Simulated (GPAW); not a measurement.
# CrN: which magnetic order is lowest

Aim: find out whether CrN carries moments, and which collinear order costs least.

Program: GPAW 26.7.0. Level of theory: revPBE; plane waves with GPAW's PAW setups, scalar-relativistic. Results are calculated unless marked as measured.

### 1. The structure

It takes space group F-43m (No. 216, cubic). Conventional cell: a = 4.400 Å, b = 4.400 Å, c = 4.400 Å, α = 90.00°, β = 90.00°, γ = 90.00°. Nearest to Cr lie 4 N at 1.91 Å. Nearest to N lie 4 Cr at 1.91 Å. Farther neighbours and most contacts between anions are not listed.

The cell comes from a database of computed structures and need not be the stable phase.

The settings of this session are not all sound (see the inputs), so it shows what such settings give, not the properties of the crystal.

### 2. Order 1, typed as ferro +

Parallel moments need no larger cell; this start tests for a ferromagnetic state only.

File order1.py:

```python
import json
import numpy as np
from ase import Atoms
from ase.parallel import paropen, parprint
from gpaw import GPAW

atoms = Atoms(['Cr', 'N'],
    cell=[[0.0, 2.19985822, 2.19985822],
         [2.19985822, 0.0, 2.19985822],
         [2.19985822, 2.19985822, 0.0]],
    scaled_positions=[[0.25, 0.25, 0.25],
         [0.0, 0.0, 0.0]],
    pbc=True,
    magmoms=[3.0, 0.0])
atoms.calc = GPAW(mode={'name': 'pw', 'ecut': 700},
    xc='revPBE',
    kpts={'size': (8, 8, 8), 'gamma': True},
    occupations={'name': 'fermi-dirac', 'width': 0.2},
    convergence={'density': 1e-05, 'energy': 1e-05},
    maxiter=200,
    symmetry={'tolerance': 1e-4},
    txt='order1.txt')
e = atoms.get_potential_energy(force_consistent=True)
res = {'free_energy': e, 'energy_sigma0': atoms.get_potential_energy(), 'fermi_energy': atoms.calc.get_fermi_level()}
res['moments'] = atoms.get_magnetic_moments().tolist()
res['total'] = atoms.get_magnetic_moment()
parprint('site moments (muB):', np.round(res['moments'], 3))
parprint(f"total moment: {res['total']:.3f} muB")
parprint(f'free energy: {e:.6f} eV')
atoms.calc.write('order1.gpw')
with paropen('results.json', 'w') as f:
    json.dump(res, f)
```

Started as:

```bash
$ OMP_NUM_THREADS=1 python3 order1.py > order1.log
```

The program printed:

```text
site moments (muB): [ 1.824 -0.06 ]
total moment: 1.840 muB
free energy: -17.883039 eV

--- order1.txt ---
Input parameters:
  mode=PW(ecut=700),
  convergence={'density': 1e-05, 'energy': 1e-05},
  kpts=MonkhorstPack(size=(8, 8, 8), gamma=True),
  maxiter=200,
  occupations=Occupations(name='fermi-dirac', width=0.2),
  symmetry=Symmetry(tolerance=0.0001),
  xc=XC(name='revPBE')

Diagonalizing LCAO Hamiltonian
Converting LCAO to pw mode

           Cr
       N

Atoms  # Å, Bohr magnetons
|   | symbol |        x |        y |        z |    initial magnetic moments |
|---|--------|----------|----------|----------|-----------------------------|
| 0 |     Cr | 1.099929 | 1.099929 | 1.099929 | ( 0.0000,  0.0000,  3.0000) |
| 1 |      N | 0.000000 | 0.000000 | 0.000000 | ( 0.0000,  0.0000,  0.0000) |

Unit cell  # Å
| periodic |        x |        y |        z |  lengths |    angles |
|----------|----------|----------|----------|----------|-----------|
|      yes | 0.000000 | 2.199858 | 2.199858 | 3.111069 | 60.000000 |
|      yes | 2.199858 | 0.000000 | 2.199858 | 3.111069 | 60.000000 |
|      yes | 2.199858 | 2.199858 | 0.000000 | 3.111069 | 60.000000 |

Number of symmetries: 24

BZ-sampling:
  Number of BZ points: 512
  Number of IBZ points: 29

  Monkhorst-Pack size: [8, 8, 8]
  Monkhorst-Pack shift: [0.0625, 0.0625, 0.0625]

K-points  # in reciprocal-cell coordinates
|     |                                coordinates |     weight |
|-----|--------------------------------------------|------------|
|   0 | (  0.00000000,   0.00000000,   0.00000000) | 0.00195312 |
|   1 | (  0.12500000,   0.12500000,   0.00000000) | 0.01171875 |
|   2 | (  0.12500000,   0.12500000,   0.12500000) | 0.01562500 |
|   3 | (  0.25000000,   0.12500000,   0.12500000) | 0.02343750 |
|   4 | (  0.25000000,   0.25000000,   0.00000000) | 0.01171875 |
|   5 | (  0.25000000,   0.25000000,   0.12500000) | 0.04687500 |
|   6 | (  0.25000000,   0.25000000,   0.25000000) | 0.01562500 |
|   7 | (  0.37500000,   0.25000000,  -0.37500000) | 0.04687500 |
|   8 | (  0.37500000,   0.25000000,   0.12500000) | 0.04687500 |
|   9 | (  0.37500000,   0.25000000,   0.25000000) | 0.04687500 |
| ... |                                            |            |
|  28 | (  0.50000000,   0.50000000,   0.50000000) | 0.00781250 |

Plane wave coefficients: 934
Cutoff: 700.0 eV

Spin-components: 2 (collinear spins)
Bands:           13
Projectors:      11
Spin-degeneracy: 1
Datatype:        complex128

Parallelization:
  kpt:    1
  domain: 1
  band:   1

Density:
  Valence electrons: 11.0
  Components: 2
  Grid points: [20 20 20]
  Charge: 0.0  # |e|

Potential:
  Grid points: [20 20 20]

species:
  Cr:
    name:    Chromium
    Z:       24.0
    valence: 6
    core:    18
    charge:  0.0  # [|e|]
    compensation charges:
      type: gauss
      rc: 0.35  # [Å]
      lmax: 2
    cutoffs:
      filter: 2.14  # [Å]
      core: 3.04  # [Å]
    projectors
    | kind |    occ | energy [eV] | rcut [Å] |
    |------|--------|-------------|----------|
    |   4s |  1.000 |      -3.933 |    1.164 |
    |   4p |  0.000 |      -0.966 |    1.217 |
    |   3d |  5.000 |      -2.850 |    1.111 |
    |    s |        |      23.278 |    1.164 |
    |    p |        |      26.245 |    1.217 |
    |    d |        |      24.362 |    1.111 |

    Using partial waves for Cr as LCAO basis

  N:
    name:    Nitrogen
    Z:       7.0
    valence: 5
    core:    2
    charge:  0.0  # [|e|]
    compensation charges:
      type: gauss
      rc: 0.18  # [Å]
      lmax: 2
    cutoffs:
      filter: 1.11  # [Å]
      core: 0.96  # [Å]
    projectors
    | kind |    occ | energy [eV] | rcut [Å] |
    |------|--------|-------------|----------|
    |   2s |  2.000 |     -18.619 |    0.603 |
    |   2p |  3.000 |      -7.035 |    0.529 |
    |    s |        |       8.592 |    0.603 |
    |    p |        |      20.177 |    0.529 |
    |    d |        |       0.000 |    0.577 |

    Using partial waves for N as LCAO basis

Reference energy: -30069.179916  # eV

eigensolver:
  PPCG
  Converge bands: occupied
  niter=2

density mixing:
  MSR1-Mixer
  Pratt-step length: 0.05
  Maximum mixing coefficient: 0.75
  Old densities: 10
  SVD Regularization: 0.005
  Good broyden scale: 1.0
  Trust region scale: 1.0
  Backstep threshold: 4.0
  History deletion threshold: 6.0
  Fourier metric: weight=20.0, sigma=0.015

occupation numbers:
  Fermi-Dirac:
    width: 0.2000  # eV

poisson solver:
  ecut: 5600.0  # eV

xc functional:
  name: revPBE with 2 nearest neighbor stencil

convergence criteria:
- Maximum integral of absolute [dens]ity change: 1e-05 electrons / valence electron
- Maximum [total energy] change in last 3 cyles: 1e-05 eV / valence electron
- Maximum integral of absolute [eigenst]ate change: 4e-08 eV^2 / valence electron
maximum number of iterations: 200

SCF iterations
|iter     |      energy | eigst |  dens |  magmom |
|---------|-------------|-------|-------|---------|
|iter:   1|       0s |  -18.729556 | +0.12 |       |  +2.9869|
|iter:   2|       1s |  -18.326494 | -1.57 | -0.59 |  +2.9473|
|iter:   3|       2s |  -17.677367 | -0.95 | -0.65 |  +2.6520|
|iter:   4|       3s |  -17.728408 | -2.26 | -0.98 |  +2.4274|
|iter:   5|       4s |  -17.773871 | -2.35 | -1.17 |  +2.2037|
|iter:   6|       5s |  -17.802922 | -2.86 | -1.46 |  +1.9532|
|iter:   7|       5s |  -17.804979 | -3.84 | -2.12 |  +1.8967|
|iter:   8|       6s |  -17.805067 | -4.00 | -2.37 |  +1.8353|
|iter:   9|       7s |  -17.804828 | -5.18 | -2.74 |  +1.8373|
|iter:  10|       8s |  -17.804704 | -5.95 | -3.20 |  +1.8397|
|iter:  11|       9s |  -17.804684 | -7.00 | -3.89 |  +1.8400|
|iter:  12|      10s |  -17.804675c| -7.46c| -4.26 |  +1.8401|
|iter:  13|      10s |  -17.804676c| -7.98c| -5.24c|  +1.8402|

Converged in 13 steps
Energy contributions relative to reference atoms: (reference = -30069.179916)

Energy contributions:
  Kinetic:          -5.359260
  Coulomb:          -1.342259
  Zero:              0.318037
  External:          0.000000
  Xc:              -11.342830
  Entropy:          -0.156726
  Spinorbit:         0.000000
  ----------------------------
  Free energy:     -17.883039
  Extrapolated:    -17.804676

dipole moment: (-14.576276, -14.576276, -14.576276)  # |e|*Ang

Total magnetic moment: (0.000000, 0.000000, 1.840150)

Local magnetic moments
|        x |        y |         z |
|----------|----------|-----------|
| 0.000000 | 0.000000 |  1.823548 |  # Cr   0
| 0.000000 | 0.000000 | -0.060210 |  # N    1

Fermi level: 9.045
Eigenvalues  # (at kpt = [0.000, 0.000, 0.000])
| band index |      eig [eV] | occ [0-1] |      eig [eV] | occ [0-1] |
|------------|---------------|-----------|---------------|-----------|
|          0 |        -7.495 |     1.000 |        -7.524 |     1.000 |
|          1 |         3.447 |     1.000 |         3.885 |     1.000 |
|          2 |         3.447 |     1.000 |         3.885 |     1.000 |
|          3 |         3.447 |     1.000 |         3.886 |     1.000 |
|          4 |         7.535 |     0.999 |         9.991 |     0.009 |
|          5 |         7.535 |     0.999 |         9.991 |     0.009 |
|          6 |        11.683 |     0.000 |        11.884 |     0.000 |
|          7 |        13.111 |     0.000 |        13.894 |     0.000 |
|          8 |        13.111 |     0.000 |        13.894 |     0.000 |
|          9 |        13.112 |     0.000 |        13.894 |     0.000 |
|         10 |        18.933 |     0.000 |        20.218 |     0.000 |
|         11 |        18.933 |     0.000 |        20.218 |     0.000 |
|         12 |        18.933 |     0.000 |        20.218 |     0.000 |

No gap
No difference between direct/indirect transitions
```

It took 13 s on 1 MPI rank of Arm Neoverse V2, shared host; peak memory 0.16 GiB.

This step gave:

- magnetization: 1.840 μB
- final state: ferromagnetic
- largest moment: 1.824 μB

After 13 cycles the largest moment stands at 1.82 μB.

### 3. Run 2 (antiferro q=(0,0,1/2) +-)

Reversing part of the moments tests the sign of the couplings between them.

The cell is doubled to 4 atoms to hold this order. Its mesh is chosen so that both cells sample the same points.

File order2.py:

```python
import json
import numpy as np
from ase import Atoms
from ase.parallel import paropen, parprint
from gpaw import GPAW

atoms = Atoms(['Cr', 'Cr', 'N', 'N'],
    cell=[[0.0, 2.19985822, 2.19985822],
         [2.19985822, 0.0, 2.19985822],
         [4.39971644, 4.39971644, 0.0]],
    scaled_positions=[[0.25, 0.25, 0.125],
         [0.25, 0.25, 0.625],
         [0.0, 0.0, 0.0],
         [0.0, 0.0, 0.5]],
    pbc=True,
    magmoms=[3.0, -3.0, 0.0, 0.0])
atoms.calc = GPAW(mode={'name': 'pw', 'ecut': 700},
    xc='revPBE',
    kpts={'size': (8, 8, 4), 'gamma': True},
    occupations={'name': 'fermi-dirac', 'width': 0.2},
    convergence={'density': 1e-05, 'energy': 1e-05},
    maxiter=200,
    symmetry={'tolerance': 1e-4},
    txt='order2.txt')
e = atoms.get_potential_energy(force_consistent=True)
res = {'free_energy': e, 'energy_sigma0': atoms.get_potential_energy(), 'fermi_energy': atoms.calc.get_fermi_level()}
res['moments'] = atoms.get_magnetic_moments().tolist()
res['total'] = atoms.get_magnetic_moment()
parprint('site moments (muB):', np.round(res['moments'], 3))
parprint(f"total moment: {res['total']:.3f} muB")
parprint(f'free energy: {e:.6f} eV')
atoms.calc.write('order2.gpw')
with paropen('results.json', 'w') as f:
    json.dump(res, f)
```

Started as:

```bash
$ OMP_NUM_THREADS=1 python3 order2.py > order2.log
```

The program printed:

```text
site moments (muB): [ 1.727 -1.727 -0.037  0.037]
total moment: 0.000 muB
free energy: -35.683675 eV

--- order2.txt ---
Input parameters:
  mode=PW(ecut=700),
  convergence={'density': 1e-05, 'energy': 1e-05},
  kpts=MonkhorstPack(size=(8, 8, 4), gamma=True),
  maxiter=200,
  occupations=Occupations(name='fermi-dirac', width=0.2),
  symmetry=Symmetry(tolerance=0.0001),
  xc=XC(name='revPBE')

Diagonalizing LCAO Hamiltonian
Converting LCAO to pw mode

                 Cr

          Cr  N

       N

Atoms  # Å, Bohr magnetons
|   | symbol |        x |        y |        z |    initial magnetic moments |
|---|--------|----------|----------|----------|-----------------------------|
| 0 |     Cr | 1.099929 | 1.099929 | 1.099929 | ( 0.0000,  0.0000,  3.0000) |
| 1 |     Cr | 3.299787 | 3.299787 | 1.099929 | ( 0.0000,  0.0000, -3.0000) |
| 2 |      N | 0.000000 | 0.000000 | 0.000000 | ( 0.0000,  0.0000,  0.0000) |
| 3 |      N | 2.199858 | 2.199858 | 0.000000 | ( 0.0000,  0.0000,  0.0000) |

Unit cell  # Å
| periodic |        x |        y |        z |  lengths |    angles |
|----------|----------|----------|----------|----------|-----------|
|      yes | 0.000000 | 2.199858 | 2.199858 | 3.111069 | 60.000000 |
|      yes | 2.199858 | 0.000000 | 2.199858 | 3.111069 | 60.000000 |
|      yes | 4.399716 | 4.399716 | 0.000000 | 6.222139 | 60.000000 |

Number of symmetries: 2

BZ-sampling:
  Number of BZ points: 256
  Number of IBZ points: 78

  Monkhorst-Pack size: [8, 8, 4]
  Monkhorst-Pack shift: [0.0625, 0.0625, 0.125]

Plane wave coefficients: 1820
Cutoff: 700.0 eV

Spin-components: 2 (collinear spins)
Bands:           18
Projectors:      22
Spin-degeneracy: 1
Datatype:        complex128

Parallelization:
  kpt:    1
  domain: 1
  band:   1

Density:
  Valence electrons: 22.0
  Components: 2
  Grid points: [20 20 40]
  Charge: 0.0  # |e|

Potential:
  Grid points: [20 20 40]

[... setups left out ...]
Reference energy: -60138.359832  # eV

eigensolver:
  PPCG
  Converge bands: occupied
  niter=2

density mixing:
  MSR1-Mixer
  Pratt-step length: 0.05
  Maximum mixing coefficient: 0.75
  Old densities: 10
  SVD Regularization: 0.005
  Good broyden scale: 1.0
  Trust region scale: 1.0
  Backstep threshold: 4.0
  History deletion threshold: 6.0
  Fourier metric: weight=20.0, sigma=0.015

occupation numbers:
  Fermi-Dirac:
    width: 0.2000  # eV

poisson solver:
  ecut: 5600.0  # eV

xc functional:
  name: revPBE with 2 nearest neighbor stencil

convergence criteria:
- Maximum integral of absolute [dens]ity change: 1e-05 electrons / valence electron
- Maximum [total energy] change in last 3 cyles: 1e-05 eV / valence electron
- Maximum integral of absolute [eigenst]ate change: 4e-08 eV^2 / valence electron
maximum number of iterations: 200

SCF iterations
|iter     |      energy | eigst |  dens |  magmom |
|---------|-------------|-------|-------|---------|
|iter:   1|       0s |  -37.538370 | +0.24 |       |  -0.0000|
|iter:   2|       6s |  -36.724988 | -1.28 | -0.64 |  -0.0000|
|iter:   3|      13s |  -35.359057 | -0.42 | -0.71 |  -0.0000|
|iter:   4|      19s |  -35.395755 | -1.72 | -1.07 |  +0.0000|
|iter:   5|      25s |  -35.460208 | -1.90 | -1.24 |  -0.0000|
|iter:   6|      31s |  -35.508711 | -2.48 | -1.54 |  +0.0000|
|iter:   7|      37s |  -35.513914 | -3.25 | -2.13 |  -0.0000|
|iter:   8|      43s |  -35.514478 | -3.44 | -2.36 |  +0.0000|
|iter:   9|      49s |  -35.513887 | -4.36 | -2.72 |  -0.0000|
|iter:  10|      56s |  -35.513451 | -5.22 | -3.17 |  +0.0000|
|iter:  11|      62s |  -35.513376 | -5.98 | -3.81 |  -0.0000|
|iter:  12|      68s |  -35.513354c| -6.62 | -4.12 |  +0.0000|
|iter:  13|      74s |  -35.513354c| -7.09 | -3.85 |  -0.0000|
|iter:  14|      80s |  -35.513333c| -7.59c| -4.50 |  +0.0000|
|iter:  15|      83s |  -35.513336c| -8.00c| -5.18c|  +0.0000|

Converged in 15 steps
Energy contributions relative to reference atoms: (reference = -60138.359832)

Energy contributions:
  Kinetic:         -11.136992
  Coulomb:          -2.290407
  Zero:              0.637078
  External:          0.000000
  Xc:              -22.552676
  Entropy:          -0.340679
  Spinorbit:         0.000000
  ----------------------------
  Free energy:     -35.683675
  Extrapolated:    -35.513336

dipole moment: (-29.151394, -29.151394, -29.146701)  # |e|*Ang

Total magnetic moment: (0.000000, 0.000000, 0.000001)

Local magnetic moments
|        x |        y |         z |
|----------|----------|-----------|
| 0.000000 | 0.000000 |  1.727409 |  # Cr   0
| 0.000000 | 0.000000 | -1.727409 |  # Cr   1
| 0.000000 | 0.000000 | -0.036718 |  # N    2
| 0.000000 | 0.000000 |  0.036718 |  # N    3

Fermi level: 8.988
Eigenvalues  # (at kpt = [0.000, 0.000, 0.000])
| band index |      eig [eV] | occ [0-1] |      eig [eV] | occ [0-1] |
|------------|---------------|-----------|---------------|-----------|
|          0 |        -7.494 |     1.000 |        -7.494 |     1.000 |
|        ... |               |           |               |           |
|          2 |         2.713 |     1.000 |         2.713 |     1.000 |
|          3 |         3.616 |     1.000 |         3.616 |     1.000 |
|          4 |         3.616 |     1.000 |         3.616 |     1.000 |
|          5 |         3.672 |     1.000 |         3.672 |     1.000 |
|          6 |         4.199 |     1.000 |         4.199 |     1.000 |
|          7 |         4.199 |     1.000 |         4.199 |     1.000 |
|          8 |         7.832 |     0.997 |         7.832 |     0.997 |
|          9 |         7.832 |     0.997 |         7.832 |     0.997 |
|         10 |         9.364 |     0.133 |         9.364 |     0.133 |
|         11 |        10.001 |     0.006 |        10.001 |     0.006 |
|         12 |        10.001 |     0.006 |        10.001 |     0.006 |
|         13 |        11.789 |     0.000 |        11.789 |     0.000 |
|         14 |        11.934 |     0.000 |        11.934 |     0.000 |
|         15 |        11.934 |     0.000 |        11.934 |     0.000 |
|         16 |        13.545 |     0.000 |        13.545 |     0.000 |
|         17 |        13.589 |     0.000 |        13.589 |     0.000 |

No gap
No difference between direct/indirect transitions
```

Run time: 95 s. Hardware: 1 MPI rank; peak memory 0.28 GiB.

Spin moment in the augmentation sphere by atom:

| atom | spin moment in the augmentation sphere (μB) |
| --- | --- |
| Cr1 | 1.73 |
| Cr2 | -1.73 |
| N3 | -0.04 |
| N4 | 0.04 |

Numbers from this step:

```
magnetization : 0 μB
final state   : antiferromagnetic
```

It lies 41.2 meV a seeded atom over the first start, and its largest moment is 1.73 μB against 1.82 μB.

[end of part 1 of 2]

[Logs and program files are shortened in this print: banners, set-up blocks, solver, clock and traceback lines can be left out without a mark of their own.]

[Logs are printed without paths, hosts, clocks, repeated set-up lines and the standing remarks that a program may print on its own settings, such as how far it seeks lower states.]

[Hosts, paths, dates, database ids (printed as entryN), source tags and the programs' standing remarks are cut or masked in the printed files.]

[Where a cell is said to come from a database of computed structures, the database is the Materials Project.]
